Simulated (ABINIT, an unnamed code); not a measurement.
# ZrSe2 (P-3m1): G0W0 with ABINIT, start to end, part 2 of 3

How does a plane-wave GW calculation on ZrSe2 (P-3m1) run from the first input to the gap?

ABINIT 10.8.3; PBE and many-body steps on it, plane waves. Known limits of the many-body steps: not at the basis limit; exchange with frozen shells missing; mesh may overstate the screening; no spin-orbit coupling; coarse k mesh.

So far. Step 2 (Ground state): The gap is indirect, with the least direct gap 0.83 eV higher.

### Step 3. Bands along the symmetry lines

Level of this step: DFT, PBE, plane waves, norm-conserving pseudopotentials (ABINIT).

The cheap functional maps the bands first; the places of the edges decide which points the dearer methods must see.

File run.abi:

```
acell 3*1.0 Angstrom
rprim 
  3.765999999623 0.000000000087 0.000000000000
  -1.882999999887 3.261451670282 0.000000000000
  0.000000000000 0.000000000000 6.150000000000
ntypat 2
znucl 40 34
natom 3
typat 1 2 2
xred 
  -0.000000000000 -0.000000000000 0.000000000000
  0.666666666667 0.333333333333 0.741954167904
  0.333333333333 0.666666666667 0.258045832096
pp_dirpath "pseudos"
pseudos "Zr.upf, Se.upf"
ecut 39
iscf -2
irdden 1
kptopt 0
nkpt 75
kpt 
  0.00000000 0.00000000 0.00000000
  0.06250000 0.00000000 0.00000000
  0.12500000 0.00000000 0.00000000
  0.18750000 0.00000000 0.00000000
  0.25000000 0.00000000 0.00000000
  0.31250000 0.00000000 0.00000000
  0.37500000 0.00000000 0.00000000
  0.43750000 0.00000000 0.00000000
  0.50000000 0.00000000 0.00000000
  0.47916667 0.04166667 0.00000000
  0.45833333 0.08333333 0.00000000
  0.43750000 0.12500000 0.00000000
  0.41666666 0.16666666 0.00000000
  0.39583333 0.20833333 0.00000000
  0.37500000 0.25000000 0.00000000
  0.35416666 0.29166666 0.00000000
  0.33333333 0.33333333 0.00000000
  0.29166666 0.29166666 0.00000000
  0.25000000 0.25000000 0.00000000
  0.20833333 0.20833333 0.00000000
  0.16666666 0.16666666 0.00000000
  0.12500000 0.12500000 0.00000000
  0.08333333 0.08333333 0.00000000
  0.04166667 0.04166667 0.00000000
  0.00000000 0.00000000 0.00000000
  0.00000000 0.00000000 0.06250000
  0.00000000 0.00000000 0.12500000
  0.00000000 0.00000000 0.18750000
  0.00000000 0.00000000 0.25000000
  0.00000000 0.00000000 0.31250000
  0.00000000 0.00000000 0.37500000
  0.00000000 0.00000000 0.43750000
  0.00000000 0.00000000 0.50000000
  0.06250000 0.00000000 0.50000000
  0.12500000 0.00000000 0.50000000
  0.18750000 0.00000000 0.50000000
  0.25000000 0.00000000 0.50000000
  0.31250000 0.00000000 0.50000000
  0.37500000 0.00000000 0.50000000
  0.43750000 0.00000000 0.50000000
  0.50000000 0.00000000 0.50000000
  0.47916667 0.04166667 0.50000000
  0.45833333 0.08333333 0.50000000
  0.43750000 0.12500000 0.50000000
  0.41666666 0.16666666 0.50000000
  0.39583333 0.20833333 0.50000000
  0.37500000 0.25000000 0.50000000
  0.35416666 0.29166666 0.50000000
  0.33333333 0.33333333 0.50000000
  0.29166666 0.29166666 0.50000000
  0.25000000 0.25000000 0.50000000
  0.20833333 0.20833333 0.50000000
  0.16666666 0.16666666 0.50000000
  0.12500000 0.12500000 0.50000000
  0.08333333 0.08333333 0.50000000
  0.04166667 0.04166667 0.50000000
  0.00000000 0.00000000 0.50000000
  0.50000000 0.00000000 0.50000000
  0.50000000 0.00000000 0.43750000
  0.50000000 0.00000000 0.37500000
  0.50000000 0.00000000 0.31250000
  0.50000000 0.00000000 0.25000000
  0.50000000 0.00000000 0.18750000
  0.50000000 0.00000000 0.12500000
  0.50000000 0.00000000 0.06250000
  0.50000000 -0.00000000 0.00000000
  0.33333333 0.33333333 0.50000000
  0.33333333 0.33333333 0.43750000
  0.33333333 0.33333333 0.37500000
  0.33333333 0.33333333 0.31250000
  0.33333333 0.33333333 0.25000000
  0.33333333 0.33333333 0.18750000
  0.33333333 0.33333333 0.12500000
  0.33333333 0.33333333 0.06250000
  0.33333333 0.33333333 0.00000000
istwfk *1
nband 29
nbdbuf 2
tolwfr 1e-08
nstep 40
prtwf 0
prtvol 0
indata_prefix "in"
outdata_prefix "out"
tmpdata_prefix "tmp"
```

Launch:

```console
$ OMP_NUM_THREADS=1 mpirun -n 8 abinit run.abi > log
```

Numbers of over 12 decimals in the logs are rounded to 6 here.

Log:

```text
.Version 10.8.3 of ABINIT. v10.8.2 released Aug 2026.

 Symmetries : space group P-3 m 1 (#164); Bravais hP (primitive hexag.)
[... echo of the input left out ...]
== DATASET  1 ==================================================================
-   mpi_nproc: 8, omp_nthreads: 1 (-1 if OMP is not activated)

--- !DatasetInfo
iteration_state: {dtset: 1, }
dimensions: {natom: 3, nkpt: 75, mband: 29, nsppol: 1, nspinor: 1, nspden: 1, mpw: 5970, }
cutoff_energies: {ecut:  39.0, pawecutdg:  -1.0, }
electrons: {nelect:   4.40000000E+01, charge:   0.00000000E+00, occopt:   1.00000000E+00, tsmear:   1.00000000E-02, }

 Real(R)+Recip(G) space primitive vectors, cartesian coordinates (Bohr,Bohr^-1):
 R(1)=  7.1167086  0.0000000  0.0000000  G(1)=  0.1405144  0.0811260  0.0000000
 R(2)= -3.5583543  6.1632504  0.0000000  G(2)=  0.0000000  0.1622520  0.0000000
 R(3)=  0.0000000  0.0000000 11.6218157  G(3)=  0.0000000  0.0000000  0.0860451
 Unit cell volume ucvol=  5.0975674E+02 bohr^3
 Angles (23,13,12)=  9.00000000E+01  9.00000000E+01  1.20000000E+02 degrees

 getcut: wavevector=  0.0000  0.0000  0.0000  ngfft=  45  45  72
         ecut(hartree)=     39.000   => boxcut(ratio)=   2.19926

--- Pseudopotential description ------------------------------------------------
- Zr Generated using ONCVPSP code by D. R. Hamann
- 40.00000  12.00000  171031                  znucl, zion, pspdat
12 -101130 2 -1 1622                          pspcod,pspxc,lmax,lloc,mmax
     nproj     2     2     2
  pspatm : epsatm=   18.79874225
         --- l  ekb(1:nproj) -->
             0   10.621766    0.898805
             1    5.849837    0.750341
             2    1.531478    0.503023
 pspatm: atomic psp has been read  and splines computed

- Se Generated using ONCVPSP code by D. R. Hamann
- 34.00000  16.00000  171031                  znucl, zion, pspdat
12 -101130 2 -1 1214                          pspcod,pspxc,lmax,lloc,mmax
     nproj     2     2     2
  pspatm : epsatm=   29.53331881
         --- l  ekb(1:nproj) -->
[...]
pspatm: atomic psp has been read  and splines computed

--------------------------------------------------------------------------------

================================================================================
 prteigrs : about to open file out_EIG
 Non-SCF case, kpt    1 (  0.00000  0.00000  0.00000), residuals and eigenvalues=
  6.59E-09  1.34E-09  2.55E-09  1.46E-09  2.39E-09  3.60E-09  5.05E-09  3.41E-09
  7.34E-09  3.21E-09  5.54E-09  6.12E-09  4.56E-09  7.82E-09  7.04E-09  9.75E-09
  7.71E-09  4.70E-09  7.30E-09  8.93E-10  9.00E-09  5.35E-09  4.45E-09  7.33E-09
  5.00E-09  4.95E-09  4.68E-09  6.54E-09  4.34E-09
 -1.6237E+00 -1.5321E+00 -1.5321E+00 -1.5321E+00 -1.5321E+00 -1.5317E+00
 -1.5317E+00 -1.5317E+00 -1.5317E+00 -1.5317E+00 -1.5317E+00 -8.1708E-01
 -8.1279E-01 -8.1279E-01 -2.9275E-01 -2.4557E-01  1.8482E-02  9.9090E-02
[...]
Non-SCF case, kpt   74 (  0.33333  0.33333  0.06250), residuals and eigenvalues=
[...]
Non-SCF case, kpt   75 (  0.33333  0.33333  0.00000), residuals and eigenvalues=
[...]
-8.1770E-01 -8.1512E-01 -2.4703E-01 -2.4703E-01  5.5490E-02  6.2753E-02
  6.2753E-02  1.0868E-01  1.0868E-01  1.3031E-01  2.6136E-01  2.9104E-01
[...]
--- !ResultsGS
iteration_state: {dtset: 1, }
comment   : Summary of ground state results
lattice_vectors:
- [  7.1167086,   0.0000000,   0.0000000, ]
- [ -3.5583543,   6.1632504,   0.0000000, ]
- [  0.0000000,   0.0000000,  11.6218157, ]
lattice_lengths: [   7.11671,    7.11671,   11.62182, ]
lattice_angles: [ 90.000,  90.000, 120.000, ] # degrees, (23, 13, 12)
lattice_volume:   5.0975674E+02
convergence: {deltae:  0.000E+00, res2:  0.000E+00, residm:  9.978E-09, diffor:  0.000E+00, }
etotal    :  -2.93240189E+02
entropy   :   0.00000000E+00
fermie    :   1.97025578E-01
cartesian_stress_tensor: null
pressure_GPa: null
xred      :
- [  0.0000E+00,   0.0000E+00,   0.0000E+00, Zr]
- [  6.6667E-01,   3.3333E-01,   7.4195E-01, Se]
- [  3.3333E-01,   6.6667E-01,   2.5805E-01, Se]
cartesian_forces: null
force_length_stats: {min: null, max: null, mean: null, }

 Integrated electronic density in atomic spheres:
 ------------------------------------------------
 Atom  Sphere_radius  Integrated_density
[...]
================================================================================

 ----iterations are completed or convergence reached----

 Mean square residual over all n,k,spin=   50.242E-10; max=  99.778E-10
 reduced coordinates (array xred) for    3 atoms
[...]
0.666666666667      0.333333333333      0.741954167904
       0.333333333333      0.666666666667      0.258045832096

 cartesian coordinates (angstrom) at end:
    1      0.000000     0.000000     0.000000
    2      1.883000     1.087151     4.563018
    3     -5.033e-11     2.174301     1.586982
 length scales=  1.889726125908  1.889726125908  1.889726125908 bohr
              =  1.000000000000  1.000000000000  1.000000000000 angstroms
 prteigrs : about to open file out_EIG
 Eigenvalues (hartree) for nkpt=  75  k points:
 kpt#   1, nband= 29, wtk=  1.00000, kpt=  0.0000  0.0000  0.0000 (reduced coord)
[...]
kpt#   2, nband= 29, wtk=  1.00000, kpt=  0.0625  0.0000  0.0000 (reduced coord)
[...]
kpt#   3, nband= 29, wtk=  1.00000, kpt=  0.1250  0.0000  0.0000 (reduced coord)
[...]
kpt#  74, nband= 29, wtk=  1.00000, kpt=  0.3333  0.3333  0.0625 (reduced coord)
[...]
0.29014    0.34444    0.34444    0.43052    0.52115
 kpt#  75, nband= 29, wtk=  1.00000, kpt=  0.3333  0.3333  0.0000 (reduced coord)
[...]
-1.53169   -1.53169   -1.53169   -0.81770   -0.81770   -0.81512   -0.24703   -0.24703
   0.05549    0.06275    0.06275    0.10868    0.10868    0.13031    0.26136    0.29104
   0.29104    0.34314    0.34314    0.42904    0.52298

== END DATASET(S) ==============================================================
================================================================================

 -outvars: echo values of variables after computation  --------
            nband          29
             nkpt          75
          spgroup         164
 [... the other variables as echoed above ...]

 Calculation completed.
```

This step gave:

- gap: 0.1902 eV
- k of the valence top: 0, 0, 0
- k of the conduction bottom: 0.5, 0, 0.5
- least direct gap: 1.017 eV

The gap is 0.190 eV, as in the run before at this level.

The electronic bands at the labelled points (eV, zero at the top of the highest filled band):

| point | band 19 | band 20 | band 21 | band 22 | band 23 | band 24 | band 25 | band 26 |
| --- | --- | --- | --- | --- | --- | --- | --- | --- |
| Γ | -2.67 | -0.04 | -0.04 | 0.00 | 1.02 | 1.02 | 1.38 | 4.12 |
| halfway | -2.78 | -2.46 | -1.12 | -0.77 | 0.75 | 2.07 | 2.18 | 4.22 |
| M | -2.79 | -2.49 | -2.30 | -1.40 | 0.41 | 2.54 | 2.92 | 4.71 |
| halfway | -2.63 | -2.51 | -2.49 | -1.90 | 1.29 | 2.50 | 2.69 | 4.12 |
| K | -3.65 | -2.40 | -2.40 | -1.82 | 1.75 | 2.56 | 2.56 | 3.98 |
| halfway | -3.14 | -2.40 | -1.89 | -0.84 | 1.16 | 1.92 | 2.54 | 3.60 |
| Γ | -2.67 | -0.04 | -0.04 | 0.00 | 1.02 | 1.02 | 1.38 | 4.12 |
| halfway | -2.64 | -1.12 | -0.14 | -0.14 | 1.00 | 1.00 | 1.72 | 4.35 |
| A | -2.61 | -2.29 | -0.25 | -0.25 | 0.99 | 0.99 | 1.84 | 4.58 |
| halfway | -2.50 | -2.31 | -1.15 | -1.08 | 0.72 | 2.16 | 2.61 | 3.65 |
| L | -2.71 | -2.65 | -1.01 | -1.01 | 0.19 | 2.53 | 2.90 | 4.31 |
| halfway | -2.70 | -2.64 | -1.98 | -1.42 | 0.93 | 2.45 | 2.59 | 4.12 |
| H | -3.39 | -2.54 | -2.09 | -2.09 | 1.80 | 2.07 | 2.07 | 4.88 |
| halfway | -2.55 | -2.03 | -1.91 | -1.13 | 1.39 | 1.56 | 2.84 | 3.83 |
| A | -2.61 | -2.29 | -0.25 | -0.25 | 0.99 | 0.99 | 1.84 | 4.58 |
| jump to L | -2.71 | -2.65 | -1.01 | -1.01 | 0.19 | 2.53 | 2.90 | 4.31 |
| halfway | -2.64 | -2.61 | -1.63 | -1.19 | 0.35 | 2.53 | 2.91 | 4.62 |
| M | -2.79 | -2.49 | -2.30 | -1.40 | 0.41 | 2.54 | 2.92 | 4.71 |
| jump to H | -3.39 | -2.54 | -2.09 | -2.09 | 1.80 | 2.07 | 2.07 | 4.88 |
| halfway | -3.67 | -2.24 | -2.24 | -2.13 | 1.78 | 2.29 | 2.29 | 4.42 |
| K | -3.65 | -2.40 | -2.40 | -1.82 | 1.75 | 2.56 | 2.56 | 3.98 |

### Step 4. Empty states on the mesh, 3×3×2 mesh, 176 bands

The sums over transitions need many empty states on a uniform mesh; this step solves for them.

File run.abi:

```
acell 3*1.0 Angstrom
rprim 
  3.765999999623 0.000000000087 0.000000000000
  -1.882999999887 3.261451670282 0.000000000000
  0.000000000000 0.000000000000 6.150000000000
ntypat 2
znucl 40 34
natom 3
typat 1 2 2
xred 
  -0.000000000000 -0.000000000000 0.000000000000
  0.666666666667 0.333333333333 0.741954167904
  0.333333333333 0.666666666667 0.258045832096
pp_dirpath "pseudos"
pseudos "Zr.upf, Se.upf"
ecut 39
ngkpt 3 3 2
nshiftk 1
shiftk 0 0 0
kptopt 1
chksymbreak 0
irdden 1
istwfk *1
nband 176
prtvol 0
optdriver 6
gwr_task "HDIAGO"
paral_kgb 0
occopt 1
indata_prefix "in"
outdata_prefix "out"
tmpdata_prefix "tmp"
```

Log:

```text
[banner, memory and clock lines left out]
.Version 10.8.3 of ABINIT. v10.8.2 released Aug 2026.

 Symmetries : space group P-3 m 1 (#164); Bravais hP (primitive hexag.)
[... echo of the input left out ...]
== DATASET  1 ==================================================================
-   mpi_nproc: 8, omp_nthreads: 1 (-1 if OMP is not activated)

--- !DatasetInfo
iteration_state: {dtset: 1, }
dimensions: {natom: 3, nkpt: 6, mband: 176, nsppol: 1, nspinor: 1, nspden: 1, mpw: 5958, }
cutoff_energies: {ecut:  39.0, pawecutdg:  -1.0, }
electrons: {nelect:   4.40000000E+01, charge:   0.00000000E+00, occopt:   1.00000000E+00, tsmear:   1.00000000E-02, }

.Using double precision arithmetic; gwpc =  8

- Reading GS density from: in_DEN

--- Pseudopotential description ------------------------------------------------
- Zr Generated using ONCVPSP code by D. R. Hamann
- 40.00000  12.00000  171031                  znucl, zion, pspdat
12 -101130 2 -1 1622                          pspcod,pspxc,lmax,lloc,mmax
     nproj     2     2     2
  pspatm : epsatm=   18.79874225
         --- l  ekb(1:nproj) -->
             0   10.621766    0.898805
             1    5.849837    0.750341
             2    1.531478    0.503023
 pspatm: atomic psp has been read  and splines computed

- Se Generated using ONCVPSP code by D. R. Hamann
- 34.00000  16.00000  171031                  znucl, zion, pspdat
12 -101130 2 -1 1214                          pspcod,pspxc,lmax,lloc,mmax
     nproj     2     2     2
  pspatm : epsatm=   29.53331881
         --- l  ekb(1:nproj) -->
             0    8.980642    1.012006
             1    6.803691    1.279695
             2   -9.256960   -3.748206
 pspatm: atomic psp has been read  and splines computed

   3.42607671E+03                                ecore*ucvol(ha*bohr**3)

 Total charge density [el/Bohr^3]
)     Maximum=    2.4458E+00  at reduced coord.    0.7556    0.3778    0.7083
)     Minimum=    1.6386E-03  at reduced coord.    0.0000    0.0000    0.5000
   Integrated=    4.4000E+01

 === KS gaps after direct diagonalization ===
 Indirect band gap semiconductor
 Fundamental gap:     0.472 (eV)
   VBM:     5.361 (eV) at k: [ 0.0000E+00,  0.0000E+00,  0.0000E+00]
   CBM:     5.833 (eV) at k: [ 3.3333E-01,  0.0000E+00,  5.0000E-01]
 Direct gap:         1.017 (eV) at k: [ 0.0000E+00,  0.0000E+00,  0.0000E+00]

== END DATASET(S) ==============================================================

 -outvars: echo values of variables after computation  --------
           etotal      0.0000000000E+00
            nband         176
             nkpt           6
          spgroup         164
 [... the other variables as echoed above ...]

 Calculation completed.
```

Numbers from this step:

| Quantity | Value |
| --- | --- |
| gap | 0.4718 eV |
| k of the valence top | 0, 0, 0 |
| k of the conduction bottom | 0.3333, 0, 0.5 |
| least direct gap | 1.017 eV |
| k points computed | 6 |
| lowest point of the top converged band, above the valence top | 79.0043 eV |

On this mesh the gap is 0.472 eV. The earlier step found 0.190 eV, so this mesh misses an edge.

### Step 5. Screening, 3×3×2 mesh, 168 bands, screening to 149.7 eV

The RPA dielectric matrix is built and inverted for each q.

This step: RPA screening on PBE, plane waves, norm-conserving pseudopotentials.

Changes to run.abi since step 4:

```diff
@@ -21,10 +21,11 @@
 chksymbreak 0
-irdden 1
 istwfk *1
-nband 176
-prtvol 0
-optdriver 6
-gwr_task "HDIAGO"
-paral_kgb 0
 occopt 1
+irdwfk 1
+optdriver 3
+nband 168
+ecuteps 5.5
+inclvkb 2
+awtr 1
+symchi 1
 indata_prefix "in"
```

Log:

```text
.Version 10.8.3 of ABINIT. v10.8.2 released Aug 2026.

 Symmetries : space group P-3 m 1 (#164); Bravais hP (primitive hexag.)
[... echo of the input left out ...]
== DATASET  1 ==================================================================
-   mpi_nproc: 8, omp_nthreads: 1 (-1 if OMP is not activated)

--- !DatasetInfo
iteration_state: {dtset: 1, }
dimensions: {natom: 3, nkpt: 6, mband: 168, nsppol: 1, nspinor: 1, nspden: 1, mpw: 5958, }
cutoff_energies: {ecut:  39.0, pawecutdg:  -1.0, }
electrons: {nelect:   4.40000000E+01, charge:   0.00000000E+00, occopt:   1.00000000E+00, tsmear:   1.00000000E-02, }

 SCREENING: Calculation of the susceptibility and dielectric matrices

 Based on a program developped by R.W. Godby, V. Olevano, G. Onida, and L. Reining.
 Incorporated in ABINIT by V. Olevano, G.-M. Rignanese, and M. Torrent.
.Using double precision arithmetic ; gwpc =  8

[... cell and pseudopotentials left out ...]
--------------------------------------------------------------------------------

 ==== K-mesh for the wavefunctions ====
 Number of points in the irreducible wedge :     6
[... list of points left out ...]
 Together with 12 symmetry operations and time-reversal symmetry
 yields    18 points in the full Brillouin Zone.

 ==== Q-mesh for the screening function ====
 Number of points in the irreducible wedge :     6
[... list of points left out ...]
 Together with 12 symmetry operations and time-reversal symmetry
 yields    18 points in the full Brillouin Zone.

 setmesh: FFT mesh size selected  =    24x   24x   45
          total number of points  =        25920

 vcoul_init : cutoff-mode = AUXILIARY_FUNCTION
 q-points for optical limit:   1
     1)      0.000010    0.000020    0.000030

- screening: taking advantage of time-reversal symmetry
- Maximum band index for partially occupied states nbvw = 22
- Remaining bands to be divided among processors   nbcw = 146
- Number of bands treated by each node ~18

 Number of electrons calculated from density =   44.0000; Expected =   44.0000
 average of density, n =  0.086316
 r_s =    1.4037
 omega_plasma =   28.3400 [eV]

 calculating chi0 at frequencies [eV] :
  1    0.000000E+00    0.000000E+00
  2    0.000000E+00    2.834004E+01

--------------------------------------------------------------------------------
  q-point number  1        q = ( 0.000000, 0.000000, 0.000000) [r.l.u.]
--------------------------------------------------------------------------------
[... chi0 elements left out ...]
 For q-point:  0.000010 0.000020 0.000030
  dielectric constant =  33.1762
  dielectric constant without local fields =  38.2683

  Average fulfillment of the sum rule on Im[epsilon] for q-point    1 :     66.77  [%]
[... wings left out ...]
  q-point number  2        q = ( 0.333333, 0.000000, 0.000000) [r.l.u.]
--------------------------------------------------------------------------------
[... chi0 elements left out ...]
  Average fulfillment of the sum rule on Im[epsilon] for q-point    2 :     70.62  [%]

 [... 4 further q-points ...]
```

This step gave:

```yaml
eps_infinity_with_local_fields_on_this_mesh_along_the_program_s_q_direction: 33.18
the_same_without_local_fields: 38.27
plasma_frequency: 28.34 eV
plane_waves_in_the_screening_matrix: 313
```

Local fields lower ε∞ by 13 %. On a Γ-centred mesh this coarse the value itself is usually too large, while a short band sum pulls it down.

[end of part 2 of 3]

[Paths, hosts, dates, memory and timing lines, banners, echoed tables and standing remarks are left out of the program output.]

[Logs are printed without paths, hosts, clocks, repeated set-up lines and the standing remarks that a program may print on its own settings, such as how far it seeks lower states.]

[Runs of the session that timed out or met a known fault of the program may be left out.]

[Hosts, paths, dates, database ids (printed as entryN), source tags and the programs' standing remarks are cut or masked in the printed files.]

[G0W0 gaps are taken among the corrected bands and points alone; a level outside them can change the order at an edge.]

[Where the unnamed code stands beside ABINIT at settings called matched, ABINIT's density can come from a denser mesh and the files from another edition; pairs whose starting gaps differed by over 0.03 eV were left out, so agreement reads better than it is.]
